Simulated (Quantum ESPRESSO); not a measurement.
# Dielectric function and optical constants of BaF2 (Frankdicksonite), part 2 of 3

Aim: the dielectric function of BaF2 (Frankdicksonite), and the optical constants that follow from it.

Quantum ESPRESSO 7.5; DFT, PBE, plane waves with norm-conserving potentials (PseudoDojo), scalar-relativistic, independent-particle optical response without local fields and without the non-local commutator.

So far. Step 2 (Ground state): There is a gap, 6.83 eV on this mesh (points off the mesh can give less), so no carriers' term is needed.

## Step 3: Ground state with the final occupations

Level of this step: DFT, PBE, plane waves with norm-conserving potentials (PseudoDojo), scalar-relativistic, ground state (Quantum ESPRESSO).

With the gap or the metal settled, the ground state is repeated with the fitting occupations, and the later steps take its density.

scf.in

```
&control
  calculation = 'scf'
  prefix = 'x'
  outdir = './tmp'
  pseudo_dir = './'
  verbosity = 'high'
/
&system
  ibrav = 0
  nat = 3
  ntyp = 2
  ecutwfc = 90
  occupations = 'fixed'
/
&electrons
  conv_thr = 1e-09
  electron_maxstep = 100
/
ATOMIC_SPECIES
  Ba 1.0 Ba.upf
  F 1.0 F.upf
CELL_PARAMETERS angstrom
  0.000000000000 3.100050000000 3.100050000000
  3.100050000000 0.000000000000 3.100050000000
  3.100050000000 3.100050000000 0.000000000000
ATOMIC_POSITIONS crystal
  Ba 0.000000000000 0.000000000000 0.000000000000
  F 0.750000000000 0.750000000000 0.750000000000
  F 0.250000000000 0.250000000000 0.250000000000
K_POINTS automatic
  6 6 6 0 0 0
```

Run with:

```sh
mpirun -n 4 pw.x -nk 4 -in scf.in
```

The program printed:

```text
[banner, memory and clock lines left out]

     using ibrav=0 with symmetry is DISCOURAGED, use correct ibrav instead

     G-vector sticks info

     bravais-lattice index     =            0
     lattice parameter (alat)  =       8.2848  a.u.
     unit-cell volume          =     402.0987 (a.u.)^3
     number of atoms/cell      =            3
     number of atomic types    =            2
     number of electrons       =        24.00
     number of Kohn-Sham states=           12
     kinetic-energy cutoff     =      90.0000  Ry
     charge density cutoff     =     360.0000  Ry
     scf convergence threshold =      1.0E-09
     mixing beta               =       0.7000
     number of iterations used =            8  plain     mixing
     Exchange-correlation= PBE
                           (   1   4   3   4   0   0   0)

     celldm(1)=   8.284810  celldm(2)=   0.000000  celldm(3)=   0.000000
     celldm(4)=   0.000000  celldm(5)=   0.000000  celldm(6)=   0.000000

     crystal axes: (cart. coord. in units of alat)
               a(1) = (   0.000000   0.707107   0.707107 )
               a(2) = (   0.707107   0.000000   0.707107 )
               a(3) = (   0.707107   0.707107   0.000000 )

     reciprocal axes: (cart. coord. in units 2 pi/alat)
               b(1) = ( -0.707107  0.707107  0.707107 )
               b(2) = (  0.707107 -0.707107  0.707107 )
               b(3) = (  0.707107  0.707107 -0.707107 )

     ./Ba.upf
     Pseudo is Norm-conserving + core correction, Zval = 10.0
     Generated using ONCVPSP code by D. R. Hamann
     Using radial grid of 1958 points,  6 beta functions with:
                l(1) =   0
                l(2) =   0
                l(3) =   1
                l(4) =   1
                l(5) =   2
                l(6) =   2

     ./F.upf
     Pseudo is Norm-conserving + core correction, Zval =  7.0
     Generated using ONCVPSP code by D. R. Hamann
     Using radial grid of  832 points,  5 beta functions with:
                l(1) =   0
                l(2) =   0
                l(3) =   1
                l(4) =   1
                l(5) =   2

     atomic species   valence    mass     pseudopotential
     Ba               10.00     1.00000     Ba( 1.00)
     F                 7.00     1.00000     F ( 1.00)

     48 Sym. Ops., with inversion, found

                                    s                        frac. trans.

     [... symmetry matrices left out ...]
   Cartesian axes

     site n.     atom                  positions (alat units)
         1        Ba     tau(   1) = (   0.0000000   0.0000000   0.0000000  )
         2        F      tau(   2) = (   1.0606602   1.0606602   1.0606602  )
         3        F      tau(   3) = (   0.3535534   0.3535534   0.3535534  )

   Crystallographic axes

     site n.     atom                  positions (cryst. coord.)
         1        Ba     tau(   1) = (  0.0000000  0.0000000  0.0000000  )
         2        F      tau(   2) = (  0.7500000  0.7500000  0.7500000  )
         3        F      tau(   3) = (  0.2500000  0.2500000  0.2500000  )

     number of k points=    16
                       cart. coord. in units 2pi/alat
        k(    1) = (   0.0000000   0.0000000   0.0000000), wk =   0.0092593
        k(    2) = (   0.1178511   0.1178511  -0.1178511), wk =   0.0740741
        k(    3) = (   0.2357023   0.2357023  -0.2357023), wk =   0.0740741
        k(    4) = (  -0.3535534  -0.3535534   0.3535534), wk =   0.0370370
        k(    5) = (   0.2357023   0.0000000  -0.0000000), wk =   0.0555556
        k(    6) = (   0.3535534   0.1178511  -0.1178511), wk =   0.2222222
        k(    7) = (  -0.2357023  -0.4714045   0.4714045), wk =   0.2222222
        k(    8) = (  -0.1178511  -0.3535534   0.3535534), wk =   0.2222222
        k(    9) = (   0.0000000  -0.2357023   0.2357023), wk =   0.1111111
        k(   10) = (   0.4714045   0.0000000  -0.0000000), wk =   0.0555556
        k(   11) = (  -0.1178511  -0.5892557   0.5892557), wk =   0.2222222
        k(   12) = (  -0.0000000  -0.4714045   0.4714045), wk =   0.1111111
        k(   13) = (  -0.7071068   0.0000000   0.0000000), wk =   0.0277778
        k(   14) = (  -0.2357023  -0.4714045   0.7071068), wk =   0.2222222
        k(   15) = (  -0.1178511  -0.3535534   0.5892557), wk =   0.2222222
        k(   16) = (  -0.7071068   0.2357023   0.0000000), wk =   0.1111111

                       cryst. coord.
[...]
k(    9) = (  -0.0000000   0.1666667  -0.1666667), wk =   0.1111111
        k(   10) = (  -0.0000000   0.3333333   0.3333333), wk =   0.0555556
        k(   11) = (   0.0000000   0.3333333  -0.5000000), wk =   0.2222222
        k(   12) = (   0.0000000   0.3333333  -0.3333333), wk =   0.1111111
        k(   13) = (   0.0000000  -0.5000000  -0.5000000), wk =   0.0277778
        k(   14) = (   0.1666667   0.3333333  -0.5000000), wk =   0.2222222
        k(   15) = (   0.1666667   0.3333333  -0.3333333), wk =   0.2222222
        k(   16) = (   0.1666667  -0.5000000  -0.3333333), wk =   0.1111111

     Dense  grid:    46271 G-vectors     FFT dimensions: (  54,  54,  54)

     Initial potential from superposition of free atoms

     starting charge      23.9834, renormalised to      24.0000
     Starting wfcs are   13 randomized atomic wfcs

     Self-consistent Calculation

     iteration #  1     ecut=    90.00 Ry     beta= 0.70
     Davidson diagonalization with overlap

            69 MiB given to the printing process from OS
            37 MiB allocation reported by mallinfo(arena+hblkhd)
------------------
     ethr =  1.00E-02,  avg # of iterations =  1.9

     total energy              =    -155.07649024 Ry
     estimated scf accuracy    <       0.47890234 Ry

     iteration #  2     ecut=    90.00 Ry     beta= 0.70
     Davidson diagonalization with overlap

            88 MiB given to the printing process from OS
            50 MiB allocation reported by mallinfo(arena+hblkhd)
------------------
     ethr =  2.00E-03,  avg # of iterations =  3.0

     total energy              =    -155.20561571 Ry
     estimated scf accuracy    <       0.57132707 Ry

     iteration #  3     ecut=    90.00 Ry     beta= 0.70
     Davidson diagonalization with overlap

            89 MiB given to the printing process from OS
            51 MiB allocation reported by mallinfo(arena+hblkhd)
------------------
     ethr =  2.00E-03,  avg # of iterations =  2.0

     total energy              =    -155.31170123 Ry
     estimated scf accuracy    <       0.00370175 Ry

     iteration #  4     ecut=    90.00 Ry     beta= 0.70
     Davidson diagonalization with overlap

            90 MiB given to the printing process from OS
            53 MiB allocation reported by mallinfo(arena+hblkhd)
------------------
     ethr =  1.54E-05,  avg # of iterations =  4.4

     total energy              =    -155.31466482 Ry
     estimated scf accuracy    <       0.00623553 Ry

     iteration #  5     ecut=    90.00 Ry     beta= 0.70
     Davidson diagonalization with overlap

            92 MiB given to the printing process from OS
            54 MiB allocation reported by mallinfo(arena+hblkhd)
------------------
     ethr =  1.54E-05,  avg # of iterations =  2.0

     total energy              =    -155.31474047 Ry
     estimated scf accuracy    <       0.00099683 Ry

     iteration #  6     ecut=    90.00 Ry     beta= 0.70
     Davidson diagonalization with overlap

            93 MiB given to the printing process from OS
            56 MiB allocation reported by mallinfo(arena+hblkhd)
------------------
     ethr =  4.15E-06,  avg # of iterations =  2.0

     total energy              =    -155.31489442 Ry
     estimated scf accuracy    <       0.00003426 Ry

     iteration #  7     ecut=    90.00 Ry     beta= 0.70
     Davidson diagonalization with overlap

            95 MiB given to the printing process from OS
            57 MiB allocation reported by mallinfo(arena+hblkhd)
------------------
     ethr =  1.43E-07,  avg # of iterations =  3.2

     total energy              =    -155.31490909 Ry
     estimated scf accuracy    <       0.00000191 Ry

     iteration #  8     ecut=    90.00 Ry     beta= 0.70
     Davidson diagonalization with overlap

            96 MiB given to the printing process from OS
            58 MiB allocation reported by mallinfo(arena+hblkhd)
------------------
     ethr =  7.97E-09,  avg # of iterations =  2.0

     total energy              =    -155.31490938 Ry
     estimated scf accuracy    <       0.00000005 Ry

     iteration #  9     ecut=    90.00 Ry     beta= 0.70
     Davidson diagonalization with overlap

            98 MiB given to the printing process from OS
            60 MiB allocation reported by mallinfo(arena+hblkhd)
------------------
     ethr =  2.26E-10,  avg # of iterations =  3.3

     total energy              =    -155.31490940 Ry
     estimated scf accuracy    <          5.7E-09 Ry

     iteration # 10     ecut=    90.00 Ry     beta= 0.70
     Davidson diagonalization with overlap

            99 MiB given to the printing process from OS
            61 MiB allocation reported by mallinfo(arena+hblkhd)
------------------
     ethr =  2.36E-11,  avg # of iterations =  2.3

     total energy              =    -155.31490940 Ry
     estimated scf accuracy    <          1.0E-09 Ry

     iteration # 11     ecut=    90.00 Ry     beta= 0.70
     Davidson diagonalization with overlap

            99 MiB given to the printing process from OS
            61 MiB allocation reported by mallinfo(arena+hblkhd)
------------------
     ethr =  4.30E-12,  avg # of iterations =  1.0

     End of self-consistent calculation

          k = 0.0000 0.0000 0.0000 (  5817 PWs)   bands (ev):

   -19.8443 -15.6551 -15.6040  -4.6692  -4.6692  -4.6692   1.7344   1.7344
     1.7344   3.1267   3.1267   3.1267

     occupation numbers
     1.0000   1.0000   1.0000   1.0000   1.0000   1.0000   1.0000   1.0000
     1.0000   1.0000   1.0000   1.0000

          k = 0.1179 0.1179-0.1179 (  5832 PWs)   bands (ev):

   -19.7945 -15.6861 -15.6615  -4.7163  -4.7103  -4.7103   1.8451   1.8451
     2.0099   2.9504   3.0924   3.0924

     occupation numbers
     1.0000   1.0000   1.0000   1.0000   1.0000   1.0000   1.0000   1.0000
     1.0000   1.0000   1.0000   1.0000

          k = 0.2357 0.2357-0.2357 (  5810 PWs)   bands (ev):

   -19.6895 -15.8205 -15.7102  -4.7966  -4.7895  -4.7895   2.0486   2.0486
     2.5594   2.6795   3.0466   3.0466

     occupation numbers
     1.0000   1.0000   1.0000   1.0000   1.0000   1.0000   1.0000   1.0000
     1.0000   1.0000   1.0000   1.0000

          k =-0.3536-0.3536 0.3536 (  5810 PWs)   bands (ev):

   -19.6339 -15.8957 -15.7299  -4.8309  -4.8275  -4.8275   2.1360   2.1360
     2.5560   2.8559   3.0408   3.0408

     occupation numbers
     1.0000   1.0000   1.0000   1.0000   1.0000   1.0000   1.0000   1.0000
     1.0000   1.0000   1.0000   1.0000

     [... further k points left out ...]

     highest occupied level (ev):     3.1953

!    total energy              =    -155.31490940 Ry
     estimated scf accuracy    <          7.3E-10 Ry

     The total energy is the sum of the following terms:
     one-electron contribution =     -55.84591018 Ry
     hartree contribution      =      42.00296408 Ry
     xc contribution           =     -35.71174970 Ry
     ewald contribution        =    -105.76021360 Ry

     convergence has been achieved in  11 iterations

     XML data file, charge density, pseudopotentials, collected wavefunctions

                                        0.00s GPU  (     154 calls)
```

Elapsed: 7.8 s, on 4 MPI ranks of Arm Neoverse V2, shared host; peak memory 0.1 GiB.

## Step 4: Bands on the whole mesh, 9×9×9

At the fixed density, many empty bands are solved on the mesh of the response, since the spectrum sums over them.

This step: DFT, PBE, plane waves with norm-conserving potentials (PseudoDojo), scalar-relativistic, bands at fixed density (Quantum ESPRESSO 7.5).

nscf.in, as its differences from scf.in of step 3:

```diff
@@ -1,3 +1,3 @@
 &control
-  calculation = 'scf'
+  calculation = 'nscf'
   prefix = 'x'
@@ -5,3 +5,2 @@
   pseudo_dir = './'
-  verbosity = 'high'
 /
@@ -13,2 +12,5 @@
   occupations = 'fixed'
+  nbnd = 36
+  nosym = .true.
+  noinv = .true.
 /
@@ -17,2 +19,3 @@
   electron_maxstep = 100
+  diago_full_acc = .true.
 /
@@ -30,2 +33,2 @@
 K_POINTS automatic
-  6 6 6 0 0 0
+  9 9 9 0 0 0
```

Run with:

```sh
mpirun -n 4 pw.x -nk 4 -in nscf.in
```

The program printed:

```text
[banner, memory and clock lines left out]

     Atomic positions and unit cell read from directory:

     G-vector sticks info

     bravais-lattice index     =            0
     lattice parameter (alat)  =       8.2848  a.u.
     unit-cell volume          =     402.0987 (a.u.)^3
     number of atoms/cell      =            3
     number of atomic types    =            2
     number of electrons       =        24.00
     number of Kohn-Sham states=           36
     kinetic-energy cutoff     =      90.0000  Ry
     charge density cutoff     =     360.0000  Ry
     Exchange-correlation= PBE
                           (   1   4   3   4   0   0   0)

     celldm(1)=   8.284810  celldm(2)=   0.000000  celldm(3)=   0.000000
     celldm(4)=   0.000000  celldm(5)=   0.000000  celldm(6)=   0.000000

     crystal axes: (cart. coord. in units of alat)
               a(1) = (   0.000000   0.707107   0.707107 )
               a(2) = (   0.707107   0.000000   0.707107 )
               a(3) = (   0.707107   0.707107   0.000000 )

     reciprocal axes: (cart. coord. in units 2 pi/alat)
               b(1) = ( -0.707107  0.707107  0.707107 )
               b(2) = (  0.707107 -0.707107  0.707107 )
               b(3) = (  0.707107  0.707107 -0.707107 )

     ./Ba.upf
     Pseudo is Norm-conserving + core correction, Zval = 10.0
     Generated using ONCVPSP code by D. R. Hamann
     Using radial grid of 1958 points,  6 beta functions with:
                l(1) =   0
                l(2) =   0
                l(3) =   1
                l(4) =   1
                l(5) =   2
                l(6) =   2

     ./F.upf
     Pseudo is Norm-conserving + core correction, Zval =  7.0
     Generated using ONCVPSP code by D. R. Hamann
     Using radial grid of  832 points,  5 beta functions with:
                l(1) =   0
                l(2) =   0
                l(3) =   1
                l(4) =   1
                l(5) =   2

     atomic species   valence    mass     pseudopotential
     Ba               10.00     1.00000     Ba( 1.00)
     F                 7.00     1.00000     F ( 1.00)

     No symmetry found

   Cartesian axes

     site n.     atom                  positions (alat units)
         1        Ba     tau(   1) = (   0.0000000   0.0000000   0.0000000  )
         2        F      tau(   2) = (   1.0606602   1.0606602   1.0606602  )
         3        F      tau(   3) = (   0.3535534   0.3535534   0.3535534  )

     number of k points=   729

     Number of k-points >= 100: set verbosity='high' to print them.

     Dense  grid:    46271 G-vectors     FFT dimensions: (  54,  54,  54)

     The potential is recalculated from file :

     Starting wfcs are   13 randomized atomic wfcs +   23 random wfcs

     Band Structure Calculation
     Davidson diagonalization with overlap

     ethr =  4.17E-12,  avg # of iterations = 35.7

     End of band structure calculation

     Number of k-points >= 100: set verbosity='high' to print the bands.

     highest occupied, lowest unoccupied level (ev):     3.2139   10.0240

     XML data file, pseudopotentials, collected wavefunctions

                                        0.00s GPU  (    6939 calls)

[... left out ...]
ulation
     Davidson diagonalization with overlap

     ethr =  4.17E-12,  avg # of iterations = 35.7

     End of band structure calculation

     Number of k-points >= 100: set verbosity='high' to print the bands.

     highest occupied, lowest unoccupied level (ev):     3.2139   10.0240

     XML data file, pseudopotentials, collected wavefunctions

                                        0.00s GPU  (    6939 calls)
```

Elapsed: 9.3 min, on 4 MPI ranks; peak memory 0.08 GiB; 37 min of CPU time.

(Part 2 of 3 ends here.)

[Machine, clock, banner and «Message from routine» lines are left out of the logs.]

[Logs are printed without paths, hosts, clocks, repeated set-up lines and the standing remarks that a program may print on its own settings, such as how far it seeks lower states.]

[Hosts, paths, dates, database ids (printed as entryN), source tags and the programs' standing remarks are cut or masked in the printed files.]
